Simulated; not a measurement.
# ZrO2: band edges, effective masses and transport

Aim: where do the bands of ZrO2 have their extrema, how heavy are electrons and holes, and what Seebeck coefficient follows?

Program: an electronic-structure code. Level of theory: DFT PBEsol, scalar-relativistic, plane waves, PAW; PAW set soft_1. Results are calculated unless marked as measured.

Most raw output is cut from this account.

## Step 1: Set-up

Symmetry: P4_2/mnm, No. 136, tetragonal system. The conventional cell has a = 4.868 Å, b = 4.868 Å, c = 3.259 Å, α = 90.00°, β = 90.00°, γ = 90.00°. Zr has 6 O at 2.10 to 2.11 Å nearest. Nearest to O lie 3 Zr at 2.10 to 2.11 Å. Farther neighbours and most contacts between anions are not listed.

## Step 2: A first look on a coarse mesh

A cheap first run: it tells metal from semiconductor and sets the mesh and the occupations of what follows.

The input, input.yaml:

```yaml
crystal:
  lattice:
    - [4.8677074977, 0.0, 0.0]
    - [0.0, 4.8677074977, 0.0]
    - [0.0, 0.0, 3.2587998175]
  atoms:
    - { symbol: Zr, position: [0.0, 0.0, 0.0] }
    - { symbol: Zr, position: [0.5, 0.5, 0.5] }
    - { symbol: O, position: [0.69440267, 0.30559733, 0.0] }
    - { symbol: O, position: [0.19440267, 0.19440267, 0.5] }
    - { symbol: O, position: [0.80559733, 0.80559733, 0.5] }
    - { symbol: O, position: [0.30559733, 0.69440267, 0.0] }
kpoints:
  mp_grid: { grid: [4, 4, 6] }
hamiltonian:
  xc: pbesol
  pseudopotentials: { kind: paw, paw: { folder: soft_1 }, xc_functional: pbe }
scf:
  occupations: { method: gaussian, width: 0.1 }
output:
  forces: true
  stress: true
  eigenvalues: true
basis:
  ecutwfc: 600.0
```

Run with:

```console
$ dft run input.yaml --threads 4 --pin off --max-ram 16384MiB --backend cpu --events-out ev --progress --plain --runs-dir out
```

Run time: 2.6 s. Hardware: 4 threads of Arm Neoverse V1, shared host; peak memory 0.5 GiB.

A gap read on the k-mesh alone can miss the band edges.

Numbers from this step:

- free energy: -10511.1571 eV
- pressure: -2.759 GPa
- energy per atom: -1751.8595 eV
- volume per atom: 12.87 Å³/atom
- VBM k: 0, 0, 0
- CBM k: 0, -0.5, -0.5
- gap on the ground-state mesh: 3.551 eV
- direct gap on the ground-state mesh: 3.558 eV

The cell starts stretched (-2.8 GPa), and the mesh shows a gap of 3.55 eV.

## Step 3: Relaxing the structure

Gaps and masses hang on the geometry, which is therefore relaxed at this level first.

input.yaml, as its differences from that of step 2:

```diff
@@ -18,3 +18,3 @@
 scf:
-  occupations: { method: gaussian, width: 0.1 }
+  occupations: { method: gaussian, width: 0.02 }
 output:
@@ -23,3 +23,12 @@
   eigenvalues: true
+  write_density: true
+  write_potential: true
+  elf: true
+  volumetric_format: npy
 basis:
   ecutwfc: 600.0
+relax:
+  adjacent_minimum: "off"
+  f_tol: 0.005
+  max_steps: 80
+  cell: { stress_tol: 0.05 }
```

It took 8.2 s on 4 threads; peak memory 0.53 GiB.

Step by step:

```csv
step,energy less that of the first step (eV),largest force component (eV/Å),pressure (GPa),volume (Å³)
1,0.0000,0.0443,-2.76,77.22
2,-0.0083,0.0219,0.61,76.06
3,-0.0089,0.0025,0.04,76.23
4,-0.0090,0.0042,-0.01,76.26
5*,-0.0089,0.0042,-0.01,76.26
```

Relaxation steps marked * repeat the geometry before them on a plane-wave basis chosen anew for their cell, so energy and pressure can jump there.

Forces are held to the 16 operations that the run works with; a distortion that breaks them can't arise in this run.

| conventional cell, symmetrised | before | after | change |
| --- | --- | --- | --- |
| a (Å) | 4.868 | 4.851 | -0.3 % |
| b (Å) | 4.868 | 4.851 | -0.3 % |
| c (Å) | 3.259 | 3.241 | -0.6 % |
| volume (Å³/atom) | 12.87 | 12.71 | -1.2 % |

Numbers from this step:

```yaml
free_energy: -10511.1661 eV
pressure: -0.007886 GPa
energy_per_atom: -1751.8610 eV
volume_per_atom: 12.71 Å³/atom
gap_on_the_ground_state_mesh: 3.593 eV
direct_gap_on_the_ground_state_mesh: 3.609 eV
```

Valence density in the ab plane at fractional z = 0.000, with atoms of Zr and O within 0.2 Å of it. It is the smooth field of the valence electrons, not physical close to the nuclei.

Ten even steps from '0' (0.0 e/Å³) to '9' (7.2 e/Å³), each cell a mean:
```
54100000000035
32100000000013
00123200000000
00159610000000
00159610000000
00023200000000
00000000000000
00000000011000
00000000266200
00000000399300
00000000255200
21000000011111
53100000000024
55200000000035
```
Columns run along a (4.9 Å), rows up along b (4.9 Å). Atoms in or near the plane, at fractional coordinates: Zr at (0.00, 0.00), O at (0.69, 0.31), O at (0.31, 0.69).

Electrostatic potential energy in the ab plane at fractional z = 0.000, with atoms of Zr and O within 0.2 Å of it. With pseudopotentials it is smooth inside the atoms' cores, unlike the true potential.

Ten even steps from '_' (-49 eV) to '@' (15 eV), each cell a mean:
```
____==##@@@@@@@@@@@@%%**::__
..--**%%%%@@@@@@@@@@@@##==::
**####**==**@@@@@@@@@@%%##**
%%%%##--::--##@@@@@@@@@@@@%%
@@@@##--..--##@@@@@@@@@@@@@@
@@@@@@**==**%%@@@@@@@@@@@@@@
@@@@@@@@@@@@@@@@@@@@@@@@@@@@
@@@@@@@@@@@@@@@@%%####@@@@@@
@@@@@@@@@@@@@@@@**----**@@@@
@@@@@@@@@@@@@@@@==..::==%%@@
##%%%%@@@@@@@@@@**----**%%##
--==##%%@@@@@@@@@@######**==
__..==%%@@@@@@@@@@@@%%##--__
____--##@@@@@@@@@@@@%%**..__
```
Columns run along a (4.9 Å; values clipped at the 3rd and 97th percentile), rows up along b (4.9 Å). Atoms in or near the plane, at fractional coordinates: Zr at (0.00, 0.00), O at (0.69, 0.31), O at (0.31, 0.69).

ELF in the ab plane at fractional z = 0.000, with atoms of Zr and O within 0.2 Å of it. It is the smooth field of the valence electrons, not physical close to the nuclei.

Values, 14 rows by 14 columns, each cell a mean:
```
0.48 0.73 0.58 0.17 0.24 0.30 0.16 0.04 0.02 0.02 0.04 0.34 0.75 0.63
0.76 0.63 0.34 0.42 0.68 0.68 0.50 0.19 0.04 0.02 0.03 0.15 0.53 0.75
0.38 0.27 0.45 0.76 0.78 0.80 0.72 0.41 0.09 0.03 0.04 0.05 0.15 0.34
0.08 0.33 0.73 0.73 0.47 0.69 0.79 0.55 0.15 0.04 0.04 0.04 0.03 0.04
0.11 0.51 0.78 0.72 0.45 0.68 0.78 0.51 0.14 0.05 0.04 0.03 0.02 0.02
0.08 0.40 0.71 0.80 0.78 0.79 0.64 0.28 0.11 0.14 0.15 0.09 0.04 0.02
0.03 0.17 0.44 0.64 0.70 0.59 0.31 0.15 0.28 0.51 0.55 0.41 0.19 0.04
0.02 0.04 0.12 0.25 0.32 0.22 0.14 0.31 0.64 0.78 0.79 0.72 0.50 0.16
0.04 0.02 0.03 0.05 0.06 0.08 0.22 0.59 0.79 0.68 0.69 0.80 0.68 0.30
0.04 0.03 0.03 0.04 0.04 0.06 0.32 0.70 0.78 0.45 0.47 0.78 0.68 0.24
0.18 0.11 0.05 0.04 0.04 0.05 0.25 0.64 0.80 0.72 0.73 0.76 0.42 0.17
0.68 0.53 0.21 0.05 0.03 0.03 0.12 0.44 0.71 0.78 0.73 0.45 0.34 0.58
0.67 0.76 0.53 0.11 0.03 0.02 0.04 0.17 0.40 0.51 0.33 0.27 0.63 0.73
0.22 0.67 0.68 0.18 0.04 0.04 0.02 0.03 0.08 0.11 0.08 0.38 0.76 0.48
```
Columns run along a (4.9 Å), rows up along b (4.9 Å). Atoms in or near the plane, at fractional coordinates: Zr at (0.00, 0.00), O at (0.69, 0.31), O at (0.31, 0.69).

## Step 4: Tight relaxation

The runs that follow take small differences, which need a base closer to rest than an ordinary relaxation gives.

The input, input.yaml:

```yaml
crystal:
  lattice:
    - [4.8510324296, 0.0, 0.0]
    - [0.0, 4.8510324296, 0.0]
    - [0.0, 0.0, 3.2406407997]
  atoms:
    - { symbol: Zr, position: [0.0, 0.0, 0.0] }
    - { symbol: Zr, position: [0.5, 0.5, 0.5] }
    - { symbol: O, position: [0.6943220444, 0.3056779556, 0.0] }
    - { symbol: O, position: [0.1943220444, 0.1943220444, 0.5] }
    - { symbol: O, position: [0.8056779556, 0.8056779556, 0.5] }
    - { symbol: O, position: [0.3056779556, 0.6943220444, 0.0] }
kpoints:
  mp_grid: { grid: [4, 4, 6] }
hamiltonian:
  xc: pbesol
  pseudopotentials: { kind: paw, paw: { folder: soft_1 }, xc_functional: pbe }
scf:
  occupations: { method: fixed }
output:
  forces: true
  stress: true
  eigenvalues: true
basis:
  ecutwfc: 600.0
relax:
  adjacent_minimum: "off"
  f_tol: 0.001
  max_steps: 60
  cell: { stress_tol: 0.01 }
```

It took 5.8 s on 4 threads; peak memory 0.52 GiB.

Little changed from the start: no atom moved by 0.005 Å and no cell edge by 0.1 %.

This step gave:

```
pressure                            : -0.005310 GPa
direct gap on the ground-state mesh : 3.611 eV
```

## Step 5: Band mesh and path

Transport needs the bands over the whole zone. They are solved at fixed density on 10×10×16 points, with empty bands.

The input, input.yaml:

```yaml
crystal:
  lattice:
    - [4.8514280987, 0.0, 0.0]
    - [0.0, 4.8514280987, 0.0]
    - [0.0, 0.0, 3.2402961515]
  atoms:
    - { symbol: Zr, position: [0.0, 0.0, 0.0] }
    - { symbol: Zr, position: [0.5, 0.5, 0.5] }
    - { symbol: O, position: [0.6942847181, 0.3057152819, 0.0] }
    - { symbol: O, position: [0.1942847181, 0.1942847181, 0.5] }
    - { symbol: O, position: [0.8057152819, 0.8057152819, 0.5] }
    - { symbol: O, position: [0.3057152819, 0.6942847181, 0.0] }
kpoints:
  mp_grid: { grid: [4, 4, 6] }
  band_path:
    path:
      - [[0.0, 0.0, 0.0], [0.0, 0.5, 0.0], [0.5, 0.5, 0.0], [0.0, 0.0, 0.0], [0.0, 0.0, 0.5], [0.0, 0.5, 0.5], [0.5, 0.5, 0.5], [0.0, 0.0, 0.5]]
      - [[0.0, 0.5, 0.0], [0.0, 0.5, 0.5]]
      - [[0.5, 0.5, 0.0], [0.5, 0.5, 0.5]]
    npoints: 8
hamiltonian:
  xc: pbesol
  pseudopotentials: { kind: paw, paw: { folder: soft_1 }, xc_functional: pbe }
scf:
  occupations: { method: gaussian, width: 0.01 }
  n_extra_bands: 12
output:
  eigenvalues: true
  boltztrap: { nscf_kmesh: [10, 10, 16] }
basis:
  ecutwfc: 600.0
checkpoint:
  read: start.run
  write: ck
  compress: false
  write_wavefunctions: false
  write_every: 100000
```

Run time: 9.8 s. Hardware: 4 threads; peak memory 0.69 GiB.

The electronic bands at the labelled points (eV, zero at the Fermi level of the run; v1 is the highest filled band, c1 the lowest empty one):

```
    point     v4     v3     v2     v1    c1    c2    c3    c4
        Γ  -2.54  -2.33  -2.33  -1.80  1.81  1.98  2.64  2.92
  halfway  -3.11  -2.79  -2.63  -2.00  2.10  2.30  3.02  3.20
        X  -3.19  -3.19  -2.46  -2.46  2.43  2.43  3.53  3.53
  halfway  -3.02  -3.02  -2.74  -2.74  2.20  2.20  3.24  3.24
        M  -2.85  -2.85  -2.58  -2.58  1.88  1.88  2.98  2.98
  halfway  -3.27  -2.79  -2.65  -2.19  1.92  2.46  2.95  3.30
        Γ  -2.54  -2.33  -2.33  -1.80  1.81  1.98  2.64  2.92
  halfway  -3.15  -2.79  -2.79  -2.29  2.43  2.54  2.96  3.12
        Z  -3.75  -3.75  -2.63  -2.63  3.09  3.09  3.45  3.45
  halfway  -3.29  -3.29  -2.90  -2.90  2.36  2.36  3.55  3.55
        R  -3.39  -3.39  -2.72  -2.72  1.80  1.80  3.66  3.66
  halfway  -3.02  -3.02  -2.50  -2.50  2.12  2.12  3.64  3.64
        A  -2.90  -2.90  -2.27  -2.27  2.62  2.62  3.41  3.41
  halfway  -3.42  -3.01  -2.91  -2.67  2.00  2.81  3.22  3.58
        Z  -3.75  -3.75  -2.63  -2.63  3.09  3.09  3.45  3.45
jump to X  -3.19  -3.19  -2.46  -2.46  2.43  2.43  3.53  3.53
  halfway  -3.46  -3.46  -2.48  -2.48  2.62  2.62  3.25  3.25
        R  -3.39  -3.39  -2.72  -2.72  1.80  1.80  3.66  3.66
jump to M  -2.85  -2.85  -2.58  -2.58  1.88  1.88  2.98  2.98
  halfway  -3.26  -3.26  -2.71  -2.71  2.81  2.81  3.09  3.09
        A  -2.90  -2.90  -2.27  -2.27  2.62  2.62  3.41  3.41
```

The path shows an indirect gap of 3.59 eV (valence top at Γ, conduction bottom at R). The least direct gap is 3.61 eV.

## Step 6: Effective masses

The curvature is taken from levels at small steps around each extremum, in 13 directions and at two step lengths.

input.yaml, the sections that differ from step 5:

```yaml
kpoints:
  mp_grid: { grid: [4, 4, 6] }
output:
  eigenvalues: true
  eigenstates:
    kpoints:
      - [0.0, -0.5, -0.5]
      - [0.00617703, -0.5, -0.5]
      - [0.0, -0.49382297, -0.5]
      - [0.0, -0.5, -0.495874327]
      - [0.00436782, -0.49563218, -0.5]
      - [0.00436782, -0.50436782, -0.5]
      - [0.00436782, -0.5, -0.497082709]
      - [0.00436782, -0.5, -0.502917291]
      [... 257 more points cut here ...]
# crystal, hamiltonian, scf, basis, checkpoint: as in step 5
```

It took 12 s on 4 threads; peak memory 0.83 GiB.

Numbers from this step:

```
gap                             : 3.593 eV
least direct gap at the extrema : 3.611 eV
```

Principal masses from central differences at 0.008 and 0.03 1/Å; none where several bands meet, where no mass tensor could be fitted or where the gap at the point is too small for a parabola. Band extrema:

```csv
band,point,k1,k2,k3,valleys in the zone,degeneracy,E - E_VBM (eV),direct gap there (eV),m1 (m_e),m2 (m_e),m3 (m_e),DOS mass of one valley (m_e),conductivity mass (m_e),non-parabolicity (1/eV)
conduction,R,0,-0.5,-0.5,2,2,3.593,4.516,-,-,-,-,-,-
conduction,Γ,0,0,0,1,1,3.611,3.611,0.481,1.1,1.1,0.834,0.769,-
conduction,M,-0.5,-0.5,0,1,2,3.673,4.458,-,-,-,-,-,-
valence,Γ,0,0,0,1,1,0,3.611,1.85,1.85,2.21,1.96,1.96,-
valence,A,-0.5,-0.5,-0.5,1,2,-0.4703,4.884,-,-,-,-,-,-
```

Cartesian directions of the cell. Directional masses, by row:

| band | point | branch from the edge | offset from the edge (eV) | m along 100 (m_e) | m along 010 (m_e) | m along 001 (m_e) | m along 110 (m_e) | m along 101 (m_e) | m along 011 (m_e) | m along 111 (m_e) |
| --- | --- | --- | --- | --- | --- | --- | --- | --- | --- | --- |
| conduction | R | 1 | 0 | 1.13 | 0.572 | 0.831 | 1.59 | 0.958 | 1.62 | 1.84 |
| conduction | R | 2 | 0 | 1.13 | 0.572 | 0.831 | 0.499 | 0.958 | 0.429 | 0.497 |
| conduction | Γ | 1 | 0 | 1.09 | 1.09 | 0.481 | 1.11 | 0.668 | 0.668 | 0.771 |
| conduction | M | 1 | 0 | 0.861 | 0.861 | 0.655 | 6.68 | 0.743 | 0.743 | 1.64 |
| conduction | M | 2 | 0 | 0.861 | 0.861 | 0.655 | 0.459 | 0.743 | 0.743 | 0.509 |
| valence | Γ | 1 | 0 | 1.85 | 1.85 | 2.21 | 1.85 | 2.01 | 2.01 | 1.96 |
| valence | A | 1 | 0 | 1.41 | 1.41 | 1.55 | 1.93 | 1.48 | 1.48 | 1.79 |
| valence | A | 2 | 0 | 1.41 | 1.41 | 1.55 | 1.11 | 1.48 | 1.48 | 1.23 |

Band alignment, in eV, zero at the valence-band maximum:

```csv
,energy (eV)
conduction R,3.59
conduction R,3.59
conduction Γ,3.61
conduction M,3.67
conduction M,3.67
valence Γ,0.00
valence A,-0.47
valence A,-0.47
```

The refined gap is 3.593 eV, within a few meV of the value on the ground-state mesh.

(Part 1 of 2 ends here.)

[Launcher and loader lines and one remark on files are left out of these logs.]

[Logs are printed without paths, hosts, clocks, repeated set-up lines and the standing remarks that a program may print on its own settings, such as how far it seeks lower states.]

[Hosts, paths, dates, database ids (printed as entryN), source tags and the programs' standing remarks are cut or masked in the printed files.]
